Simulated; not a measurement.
# CeN (Fm-3m): relaxing the cell for a phonon run, part 2 of 2

Task: relax CeN (Fm-3m) tightly.

DFT PBEsol+U, scalar-relativistic, plane waves, PAW.

So far. Step 5 (The orders compared): The start carried on is the ferromagnetic one. Step 6 (Probe on a coarse mesh): The coarse mesh shows no gap and a pressure of 15.3 GPa.

The database entry behind the starting cell differs from later determinations by our own check (0.1 to 0.3 % short, probably kX units), so it need not match the best structure at ambient conditions.

In doubt: a part-filled 4f shell, where there is one, can sit in one of many states, so energies may not be the lowest and differences between runs may mislead; derivatives with an open 4f shell can jump between states, which bears on forces and vibrations.

### 8. Relaxation

Harmonic phonons are second derivatives at a point where the forces vanish, and they are wanted at zero stress, so atoms and cell are relaxed first.

input.yaml reads:

```yaml
crystal:
  lattice:
    - [0.0, 2.588984237, 2.588984237]
    - [2.588984237, 0.0, 2.588984237]
    - [2.588984237, 2.588984237, 0.0]
  atoms:
    - { symbol: Ce, position: [0.0, 0.0, 0.0], spin: 1.02 }
    - { symbol: "N", position: [0.5, 0.5, 0.5] }
kpoints:
  mp_grid: { grid: [14, 14, 14] }
hamiltonian:
  xc: pbesol
  hubbard: { sites: [{ species: Ce, l: f, u_eff: 5.0 }] }
scf:
  occupations: { method: gaussian, width: 0.1 }
output:
  forces: true
  stress: true
  eigenvalues: true
  populations: true
magnetization:
  spin_polarized: true
relax:
  adjacent_minimum: "off"
  f_tol: 0.005
  max_steps: 80
  cell: { stress_tol: 0.05 }
```

The run is started by

```sh
> dft run input.yaml --threads 4 --pin off --max-ram 14336MiB --backend cpu --events-out ev --progress --plain --runs-dir out
```

Numbers of over 12 decimals in the logs are rounded to 6 here.

What it wrote:

```text
[...]
Crystal: 2 atoms, lattice volume = 34.707 Å³
Basis set: ecut = 420 eV, 645 PW (Γ), exchange–correlation on 50×50×50 points (8 copies of the dense FFT grid, shifted against one another)
Bands: 14, of which v1, the nominal top of the filled ones, is band 9 counted from 1 (8 counted from 0)
Symmetry: 48 space group operations
[...]
k-points: 104 of 2744
[...]
Starting moments: Σ|m| = 1.02 μB on 1 of 2 sites
[...]
SCF iter   1: F=—  HF=-6868.834409 eV  |F-HF|=—  |Δ(HF+E_count)|=         —  Δρ=1.21e-1 (↑1.21e-1 ↓1.15e-1)  dr2=1.23e1  dr2_m=2.01e-1  M=0.162 μB ∫|m|=0.212 μB  β_m=0.30  ethr=3.10e-3  ⟨swp⟩=4.6  Hψ=14122  notcnv=0
[...]
SCF iter  15: F=—  HF=-6865.138433 eV  |F-HF|=—  |Δ(HF+E_count)|=   5.34e-3  Δρ=1.60e-2 (↑1.60e-2 ↓9.76e-3)  dr2=1.84e-1  dr2_m=1.05e-2  M=1.003 μB ∫|m|=1.098 μB  β_m=0.30  ethr=9.77e-5  ⟨swp⟩=3.4  Hψ=6542  notcnv=0  defer=219
[...]
spin-set hold released at iteration 15 (site moments contracting): the magnetisation degrees of freedom join the quasi-Newton model from the next iteration; the mixer history was flushed
SCF iter  16: F=—  HF=-6865.085181 eV  |F-HF|=—  |Δ(HF+E_count)|=   5.33e-2  Δρ=7.18e-3 (↑7.18e-3 ↓6.08e-3)  dr2=3.64e-2  dr2_m=2.44e-3  M=1.002 μB ∫|m|=1.089 μB  β_m=0.37  ethr=9.77e-5  ⟨swp⟩=5.0  Hψ=7739  notcnv=0  defer=225
[...]
SCF iter  22: F=-6865.083623 eV  HF=-6865.083623 eV  |F-HF|=4.89e-8  |Δ(HF+E_count)|=   3.80e-7  Δρ=1.37e-5 (↑1.34e-5 ↓1.37e-5)  dr2=9.05e-8  dr2_m=4.10e-8  M=1.003 μB ∫|m|=1.098 μB  ethr=5.88e-10  ⟨swp⟩=12.6  Hψ=21567  notcnv=0
SCF 1, on 14 bands, converged in 22 iterations: F = -6865.083623 eV; the run's SCF on all bands comes behind
[...]
Bands: 19, of which v1, the nominal top of the filled ones, is band 9 counted from 1 (8 counted from 0)
[...]
SCF iter   5: F=-6865.083623 eV  HF=-6865.083623 eV  |F-HF|=1.28e-10  |Δ(HF+E_count)|=   5.63e-9  Δρ=9.55e-7 (↑9.55e-7 ↓6.17e-7)  dr2=6.26e-11  dr2_m=1.81e-10  M=1.003 μB ∫|m|=1.098 μB  ethr=2.68e-12  ⟨swp⟩=1.1  Hψ=10589  notcnv=0
SCF 2 converged in 5 iterations: F = -6865.083623 eV  dr2 = 6.26e-11
relax step   1: F+E_penalty+E_count = -6865.08362313 eV  Δ(F+E_penalty+E_count) = +0.000e0 eV  max|allowed force component| = 5.443e-29 eV/Å  Δτ_max = 0.0000 Å  P = +0.385 GPa  Ω = 34.707 Å³  (27 SCF iters, dr2 threshold 1.00e-7 eV, accepted)
Crystal: 2 atoms, lattice volume = 35.009 Å³
Basis set: ecut = 420 eV, 701 PW (Γ), exchange–correlation on 50×50×50 points (8 copies of the dense FFT grid, shifted against one another)
[...]
SCF iter   6: F=-6865.082736 eV  HF=-6865.082736 eV  |F-HF|=6.20e-10  |Δ(HF+E_count)|=   2.16e-8  Δρ=1.92e-6 (↑1.92e-6 ↓1.74e-6)  dr2=5.06e-11  dr2_m=1.04e-9  M=1.003 μB ∫|m|=1.100 μB  ethr=2.31e-11  ⟨swp⟩=1.7  Hψ=10751  notcnv=0
SCF 3 converged in 6 iterations: F = -6865.082736 eV  dr2 = 5.06e-11
relax step   2: F+E_penalty+E_count = -6865.08273649 eV  Δ(F+E_penalty+E_count) = +8.866e-4 eV  max|allowed force component| = 7.264e-30 eV/Å  Δτ_max = 0.0000 Å  P = -0.787 GPa  Ω = 35.009 Å³  energy of the carried Pulay correction = -5.012e-4 eV  (6 SCF iters, dr2 threshold 2.00e-7 eV, rejected (line search))
Crystal: 2 atoms, lattice volume = 34.806 Å³
[...]
SCF iter   8: F=-6865.083576 eV  HF=-6865.083576 eV  |F-HF|=9.09e-13  |Δ(HF+E_count)|=  2.55e-11  Δρ=9.41e-8 (↑8.52e-8 ↓9.41e-8)  dr2=1.03e-12  dr2_m=2.25e-12  M=1.003 μB ∫|m|=1.099 μB  ethr=1.00e-12  ⟨swp⟩=5.1  Hψ=11921  notcnv=0
SCF 4 converged in 8 iterations: F = -6865.083576 eV  dr2 = 1.03e-12
relax step   3: F+E_penalty+E_count = -6865.08357638 eV  Δ(F+E_penalty+E_count) = +4.675e-5 eV  max|allowed force component| = 4.667e-30 eV/Å  Δτ_max = 0.0000 Å  P = -0.003 GPa  Ω = 34.806 Å³  energy of the carried Pulay correction = -1.641e-4 eV  (8 SCF iters, accepted)
[...]
SCF iter   5: F=-6865.083788 eV  HF=-6865.083788 eV  |F-HF|=0.00e0  |Δ(HF+E_count)|=  3.18e-11  Δρ=6.11e-8 (↑6.11e-8 ↓5.39e-8)  dr2=1.54e-12  dr2_m=1.62e-13  M=1.003 μB ∫|m|=1.099 μB  ethr=1.00e-12  ⟨swp⟩=5.6  Hψ=12203  notcnv=0
SCF 5 converged in 5 iterations: F = -6865.083788 eV  dr2 = 1.54e-12
relax step   4: F+E_penalty+E_count = -6865.08378830 eV  Δ(F+E_penalty+E_count) = -2.119e-4 eV  max|allowed force component| = 5.062e-30 eV/Å  Δτ_max = 0.0000 Å  P = +0.005 GPa  Ω = 34.806 Å³  stress off target by 5.42e-3 GPa  SCF on the basis re-selected at this cell (its energy is not comparable with the rows above)  (5 SCF iters)
[...]
SCF converged after 5 iterations
Magnetization: 1.0026 μB (9.0013 up, 7.9987 down)
Absolute magnetization: 1.0821 μB (∫|ρ↑−ρ↓|, with the PAW one-centre terms)
[...]
Per-site moments (μB) at R_I (Å): [(0.927998, 1.068966), (-0.034003, 1.068966)]
Free energy (F): -6865.083788 eV
[...]
Internal energy: -6865.083192 eV  (E = F + TS)
E sigma→0 (E₀):  -6865.083490 eV
Entropy (-TS):   -0.000597 eV (-0.298 meV/atom)
Fermi energy:    12.824814 eV
[...]
--- Stress (GPa, compression-positive) ---
        0.005417      -0.000000      -0.000000
        0.000000       0.005417      -0.000000
       -0.000000      -0.000000       0.005417
  P = ⅓ Tr σ = 0.0054 GPa (0.054 kbar)
--- Band table (eV; the first three rows and the last of 208) ---
  k-point 0 ↑: bands = [... 5 lower, 11.8512, 12.5665, 12.5665, 12.5665, 15.4562, 15.4562, 15.4562, 16.6121, ... 6 higher]
  k-point 1 ↑: bands = [... 5 lower, 11.8553, 12.3245, 12.4183, 12.4183, 15.5034, 15.5599, 15.5599, 16.8824, ... 6 higher]
  k-point 2 ↑: bands = [... 5 lower, 11.6671, 11.9691, 12.0521, 12.0521, 15.6304, 15.8507, 15.8507, 17.5370, ... 6 higher]
  k-point 103 ↓: bands = [... 5 lower, 10.9586, 12.2865, 12.4253, 15.3958, 16.5342, 17.8893, 17.9210, 17.9953, ... 6 higher]
Occupation matrices written to <dir>
--- Relaxed structure (3 steps of the walk, 2 accepted, 1 SCFs on fresh bases) ---
[...]
cell:  # Å, volume = 34.8056 Å³
    - [0, 2.591432, 2.591432]
    - [2.591432, 0, 2.591432]
    - [2.591432, 2.591432, 0]
  atoms:
    - { symbol: Ce, position: [0, 0, 0] }
    - { symbol: N, position: [0.5, 0.5, 0.5] }
--- Löwdin populations: 2 sites ---
  site symbol       q [e]    m [muB]
     0     Ce     11.3449     1.0401
     1      N      5.6231    -0.0394
  spilling = 0.001883 (of n_electrons = 17.000000)
```

It took 14 s on 4 threads of Arm Neoverse V1, shared host; peak memory 0.48 GiB.

Little changed from the start: no atom moved by 0.005 Å and no cell edge by 0.1 %.

Numbers from this step:

```
magnetization          : 1.003 μB
absolute magnetization : 1.082 μB
site moments           : 0.9280, -0.03400 μB
pressure               : 0.005417 GPa
volume per atom        : 17.40 Å³
```

In this step the volume went from 17.35 to 17.40 Å³/atom.

### 9. Tight relaxation

Phonons need a cell at rest on their own settings, so the relaxation is repeated with tight tolerances on forces and stress on the k mesh and occupations of the first response run.

input.yaml, the sections that differ from step 8:

```yaml
crystal:
  lattice:
    - [0.0, 2.5914317827, 2.5914317827]
    - [2.5914317827, 0.0, 2.5914317827]
    - [2.5914317827, 2.5914317827, 0.0]
  atoms:
    - { symbol: Ce, position: [0.0, 0.0, 0.0], spin: 1.02 }
    - { symbol: "N", position: [0.5, 0.5, 0.5] }
kpoints:
  mp_grid: { grid: [16, 16, 16] }
scf:
  occupations: { method: gaussian, width: 0.15 }
relax:
  adjacent_minimum: "off"
  f_tol: 0.001
  max_steps: 60
  cell: { stress_tol: 0.01 }
# hamiltonian, output, magnetization: as in step 8
```

What it wrote:

```text
[...]
Crystal: 2 atoms, lattice volume = 34.806 Å³
Basis set: ecut = 420 eV, 701 PW (Γ), exchange–correlation on 50×50×50 points (8 copies of the dense FFT grid, shifted against one another)
Bands: 14, of which v1, the nominal top of the filled ones, is band 9 counted from 1 (8 counted from 0)
Symmetry: 48 space group operations
[...]
cell:  # Å, volume = 34.8056 Å³
    - [0.0, 2.5914317827, 2.5914317827]
    - [2.5914317827, 0.0, 2.5914317827]
    - [2.5914317827, 2.5914317827, 0.0]
  atoms:
    - { symbol: Ce, position: [0.0, 0.0, 0.0] }
    - { symbol: N, position: [0.5, 0.5, 0.5] }
--- Löwdin populations: 2 sites ---
  site symbol       q [e]    m [muB]
     0     Ce     11.3451     1.0400
     1      N      5.6229    -0.0391
  spilling = 0.001882 (of n_electrons = 17.000000)
[key lines of the parts left out:]
SCF converged after 7 iterations
Magnetization: 1.0027 μB (9.0014 up, 7.9986 down)
Free energy (F): -6865.084144 eV
Fermi energy:    12.864576 eV
P = ⅓ Tr σ = -0.0093 GPa (-0.093 kbar)
```

Elapsed: 15 s, on 4 threads; peak memory 0.53 GiB.

Little changed from the start: no atom moved by 0.005 Å and no cell edge by 0.1 %.

Numbers from this step:

- site moments: 0.9280, -0.03379 μB
- pressure: -0.009286 GPa

The forces vanish by symmetry and the pressure is -0.009 GPa, within the tolerances set. The cell now holds 17.40 Å³/atom.

### 10. Results

- space group after relaxation (within 0.01 Å): Fm-3m
- lattice constant a: 5.183 Å
- lattice constant b: 5.183 Å
- lattice constant c: 5.183 Å
- volume per atom: 17.4 Å³

What this shows: The forces vanish by symmetry and the pressure is -0.009 GPa, within the tolerances set. The cell now holds 17.40 Å³/atom. The relaxation keeps the symmetry of its start, so it says nothing on stability against lower symmetry. The magnetic start carried on was not the lowest tried: another (antiferromagnetic, q = (0.5, 0.5, 0)) ended 2.9 meV/atom lower in single points. The magnetic state is the one that the run reached from its starting moments; a lower one was not ruled out. Spin-orbit coupling is left out, which can matter for the heavy elements here.

[Logs are printed without paths, hosts, clocks, repeated set-up lines and the standing remarks that a program may print on its own settings, such as how far it seeks lower states.]

[Hosts, paths, dates, database ids (printed as entryN), source tags and the programs' standing remarks are cut or masked in the printed files.]
